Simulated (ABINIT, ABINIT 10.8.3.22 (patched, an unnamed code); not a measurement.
# Quasiparticle gap of BeSe (F-43m) in ABINIT

Wanted: ground state, empty states, screening and self-energy for BeSe (F-43m).

Method: PBE and many-body steps on it, plane waves, in ABINIT 10.8.3.22 (patched build).

The database entry behind the starting cell differs from later determinations by our own check (about 1.3 % short), so it need not match the best structure at ambient conditions.

**1. The structure**

Symmetry: F-43m, No. 216, cubic system. The conventional cell has a = 5.070 Å, b = 5.070 Å, c = 5.070 Å, α = 90.00°, β = 90.00°, γ = 90.00°. Nearest to Be lie 4 Se at 2.20 Å. Nearest to Se lie 4 Be at 2.20 Å. Farther neighbours and most contacts between anions are not listed.

The cell and positions come from the Crystallography Open Database and are kept as given unless a step says otherwise.

**2. Ground state**

This step: ABINIT 10.8.3.22 (patched build); DFT, PBE, plane waves, norm-conserving pseudopotentials.

The ground-state density comes first.

The input, run.abi:

```
acell 3*1.0 Angstrom
rprim 
  -0.000000000000 2.535000000000 2.535000000000
  2.535000000000 0.000000000000 2.535000000000
  2.535000000000 2.535000000000 -0.000000000000
ntypat 2
znucl 4 34
natom 2
typat 1 2
xred 
  0.000000000000 0.000000000000 0.000000000000
  0.250000000000 0.250000000000 0.250000000000
pp_dirpath "pseudos"
pseudos "Be.upf, Se.upf"
ecut 39
ngkpt 8 8 8
nshiftk 1
shiftk 0 0 0
kptopt 1
chksymbreak 0
nband 15
occopt 1
tolvrs 1e-10
nstep 60
prtwf 0
optforces 0
optstress 0
indata_prefix "in"
outdata_prefix "out"
tmpdata_prefix "tmp"
```

On the command line:

```sh
$ abinit run.abi > log
```

Numbers of over 12 decimals in the logs are rounded to 6 here.

The program printed:

```text
.Version 10.8.3.22 of ABINIT. v10.8.2 released Aug 2026.

 Symmetries : space group F-4 3 m (#216); Bravais cF (face-center cubic)
================================================================================
 Values of the parameters that define the memory need of the present run
     intxc =       0    ionmov =       0      iscf =       7    lmnmax =       6
     lnmax =       6     mgfft =      40  mpssoang =       3    mqgrid =    3001
     natom =       2  nloc_mem =       1    nspden =       1   nspinor =       1
    nsppol =       1      nsym =      24    n1xccc =    2501    ntypat =       2
    occopt =       1   xclevel =       2
-    mband =          15        mffmem =           1         mkmem =          29
       mpw =        2593          nfft =       64000          nkpt =          29
================================================================================
  Rough estimation (10% accuracy) of disk space for files :
================================================================================

--------------------------------------------------------------------------------
------------- Echo of variables that govern the present computation ------------
--------------------------------------------------------------------------------
 -outvars: echo values of preprocessed input variables --------
            acell      1.8897261259E+00  1.8897261259E+00  1.8897261259E+00 Bohr

      chksymbreak           0
             ecut      3.90000000E+01 Hartree
-          fftalg         112

              ixc     -101130
              kpt      0.00000000E+00  0.00000000E+00  0.00000000E+00
                       1.25000000E-01  0.00000000E+00  0.00000000E+00
                       2.50000000E-01  0.00000000E+00  0.00000000E+00
                       3.75000000E-01  0.00000000E+00  0.00000000E+00
                       5.00000000E-01  0.00000000E+00  0.00000000E+00
                       1.25000000E-01  1.25000000E-01  0.00000000E+00
                       2.50000000E-01  1.25000000E-01  0.00000000E+00
                       3.75000000E-01  1.25000000E-01  0.00000000E+00
                       5.00000000E-01  1.25000000E-01  0.00000000E+00
   [... 18 further rows ...]
                      -3.75000000E-01  5.00000000E-01  1.25000000E-01
                      -2.50000000E-01  5.00000000E-01  2.50000000E-01
         kptrlatt        8    0    0      0    8    0      0    0    8
          kptrlen      5.41978197E+01
P           mkmem          29
            natom           2
            nband          15
            ngfft          40      40      40
             nkpt          29
            nstep          60
             nsym          24
           ntypat           2
              occ      2.000000  2.000000  2.000000  2.000000  2.000000  2.000000
                       2.000000  2.000000  2.000000  2.000000  0.000000  0.000000
[...]
optforces           0
        optstress           0
            prtwf           0
            rprim     -0.0000000000E+00  2.5350000000E+00  2.5350000000E+00
[...]
spgroup         216

           tolvrs      1.00000000E-10

             xred      0.0000000000E+00  0.0000000000E+00  0.0000000000E+00
[...]
znucl        4.00000   34.00000

================================================================================

 chkinp: Checking input parameters for consistency.

================================================================================
== DATASET  1 ==================================================================
-   mpi_nproc: 1, omp_nthreads: -1 (-1 if OMP is not activated)

--- !DatasetInfo
iteration_state: {dtset: 1, }
dimensions: {natom: 2, nkpt: 29, mband: 15, nsppol: 1, nspinor: 1, nspden: 1, mpw: 2593, }
cutoff_energies: {ecut:  39.0, pawecutdg:  -1.0, }
electrons: {nelect:   2.00000000E+01, charge:   0.00000000E+00, occopt:   1.00000000E+00, tsmear:   1.00000000E-02, }

 Real(R)+Recip(G) space primitive vectors, cartesian coordinates (Bohr,Bohr^-1):
 R(1)=  0.0000000  4.7904557  4.7904557  G(1)= -0.1043742  0.1043742  0.1043742
 R(2)=  4.7904557  0.0000000  4.7904557  G(2)=  0.1043742 -0.1043742  0.1043742
 R(3)=  4.7904557  4.7904557  0.0000000  G(3)=  0.1043742  0.1043742 -0.1043742
 Unit cell volume ucvol=  2.1986722E+02 bohr^3
 Angles (23,13,12)=  6.00000000E+01  6.00000000E+01  6.00000000E+01 degrees

 getcut: wavevector=  0.0000  0.0000  0.0000  ngfft=  40  40  40
         ecut(hartree)=     39.000   => boxcut(ratio)=   2.10025

--- Pseudopotential description ------------------------------------------------
- Be Generated using ONCVPSP code by D. R. Hamann
-  4.00000   4.00000  171031                  znucl, zion, pspdat
12 -101130 1 -1 1358                          pspcod,pspxc,lmax,lloc,mmax
     nproj     2     2     0
  pspatm : epsatm=    3.09777737
         --- l  ekb(1:nproj) -->
[...]
pspatm: atomic psp has been read  and splines computed

- Se Generated using ONCVPSP code by D. R. Hamann
- 34.00000  16.00000  171031                  znucl, zion, pspdat
12 -101130 2 -1 1214                          pspcod,pspxc,lmax,lloc,mmax
     nproj     2     2     2
  pspatm : epsatm=   29.53331881
         --- l  ekb(1:nproj) -->
[...]
2   -9.256960   -3.748206
 pspatm: atomic psp has been read  and splines computed

   6.52621923E+02                                ecore*ucvol(ha*bohr**3)
--------------------------------------------------------------------------------

_setup2: Arith. and geom. avg. npw (full set) are    2557.592    2557.566

================================================================================

--- !BeginCycle
iteration_state: {dtset: 1, }
solver: {iscf: 7, nstep: 60, nline: 4, wfoptalg: 0, }
tolerances: {tolvrs: 1.00E-10, }

     iter   Etot(hartree)      deltaE(h)  residm     vres2
 ETOT  1  -135.04807129384    -1.350E+02 1.634E+00 1.475E+01
 ETOT  2  -135.24819353415    -2.001E-01 2.658E-02 8.044E-01
 ETOT  3  -135.24826279261    -6.926E-05 2.795E-03 4.062E-02
 ETOT  4  -135.24826766623    -4.874E-06 1.796E-03 1.917E-03
 ETOT  5  -135.24826775249    -8.626E-08 6.878E-04 1.739E-04
 ETOT  6  -135.24826775883    -6.341E-09 3.722E-04 1.088E-05
 ETOT  7  -135.24826775924    -4.121E-10 1.113E-04 4.132E-07
 ETOT  8  -135.24826775927    -2.626E-11 1.184E-04 1.078E-08
 ETOT  9  -135.24826775927    -2.984E-12 7.989E-05 3.681E-10
 ETOT 10  -135.24826775927    -3.951E-12 9.624E-05 2.623E-12

 At SCF step   10       vres2   =  2.62E-12 < tolvrs=  1.00E-10 =>converged.

--- !ResultsGS
iteration_state: {dtset: 1, }
comment   : Summary of ground state results
lattice_vectors:
- [ -0.0000000,   4.7904557,   4.7904557, ]
- [  4.7904557,   0.0000000,   4.7904557, ]
- [  4.7904557,   4.7904557,  -0.0000000, ]
lattice_lengths: [   6.77473,    6.77473,    6.77473, ]
lattice_angles: [ 60.000,  60.000,  60.000, ] # degrees, (23, 13, 12)
lattice_volume:   2.1986722E+02
convergence: {deltae: -3.951E-12, res2:  2.623E-12, residm:  9.624E-05, diffor:  0.000E+00, }
etotal    :  -1.35248268E+02
entropy   :   0.00000000E+00
fermie    :   1.50479121E-01
cartesian_stress_tensor: null
pressure_GPa: null
xred      :
- [  0.0000E+00,   0.0000E+00,   0.0000E+00, Be]
- [  2.5000E-01,   2.5000E-01,   2.5000E-01, Se]
cartesian_forces: null
force_length_stats: {min: null, max: null, mean: null, }

 Integrated electronic density in atomic spheres:
 ------------------------------------------------
 Atom  Sphere_radius  Integrated_density
    1        2.00000          3.16750591
    2        2.00000         13.38085733
================================================================================

 ----iterations are completed or convergence reached----

 Mean square residual over all n,k,spin=   35.464E-08; max=  96.241E-06
 reduced coordinates (array xred) for    2 atoms
       0.000000000000      0.000000000000      0.000000000000
       0.250000000000      0.250000000000      0.250000000000
 rms dE/dt=  0.0000E+00; max dE/dt=  0.0000E+00; dE/dt below (all hartree)
    1       0.000000000000      0.000000000000      0.000000000000
    2       0.000000000000      0.000000000000      0.000000000000

 cartesian coordinates (angstrom) at end:
    1      0.000000     0.000000     0.000000
    2      1.267500     1.267500     1.267500
 length scales=  1.889726125908  1.889726125908  1.889726125908 bohr
              =  1.000000000000  1.000000000000  1.000000000000 angstroms
 prteigrs : about to open file out_EIG
 Fermi (or HOMO) energy (hartree) =   0.15048   Average Vxc (hartree)=  -0.37764
 Eigenvalues (hartree) for nkpt=  29  k points:
 kpt#   1, nband= 15, wtk=  0.00195, kpt=  0.0000  0.0000  0.0000 (reduced coord)
  -3.50874   -1.57109   -1.57109   -1.57109   -1.57081   -1.57081   -0.36727    0.15048
   0.15048    0.15048    0.32313    0.33511    0.33511    0.33511    0.60338
 prteigrs : prtvol=0 or 1, do not print more k-points.

--- !EnergyTerms
iteration_state     : {dtset: 1, }
comment             : Components of total free energy in Hartree
kinetic             :  8.70941974491426E+01
hartree             :  3.81706344595113E+01
xc                  : -2.66864368063640E+01
Ewald energy        : -7.04385117318806E+01
psp_core            :  2.96825474169109E+00
local_psp           : -1.04454119488970E+02
non_local_psp       : -6.19022863824047E+01
total_energy        : -1.35248267759275E+02
total_energy_eV     : -3.68029285309748E+03
band_energy         : -2.31190820269791E+01

== END DATASET(S) ==============================================================
================================================================================

 -outvars: echo values of variables after computation  --------
           etotal     -1.3524826776E+02
            nband          15
             nkpt          29
          spgroup         216
 [... the other variables as echoed above ...]

 Calculation completed.
```

The job ended after 36 s (1 MPI rank of Arm Neoverse V1, shared host; peak memory 0.08 GiB).

This step gave:

```
total energy               : -3680.2929 eV
gap                        : 2.536 eV
k of the valence top       : 0, 0, 0
k of the conduction bottom : 0.5, 0.5, 0
least direct gap           : 4.698 eV
```

The gap is indirect, with the least direct gap 2.16 eV higher.

(Continued in part 2 of 3.)

[Paths, hosts, dates, memory and timing lines, banners, echoed tables and standing remarks are left out of the program output.]

[Logs are printed without paths, hosts, clocks, repeated set-up lines and the standing remarks that a program may print on its own settings, such as how far it seeks lower states.]

[Runs of the session that timed out or met a known fault of the program may be left out.]

[Hosts, paths, dates, database ids (printed as entryN), source tags and the programs' standing remarks are cut or masked in the printed files.]

[G0W0 gaps are taken among the corrected bands and points alone; a level outside them can change the order at an edge.]

[Where the unnamed code stands beside ABINIT at settings called matched, ABINIT's density can come from a denser mesh and the files from another edition; pairs whose starting gaps differed by over 0.03 eV were left out, so agreement reads better than it is.]
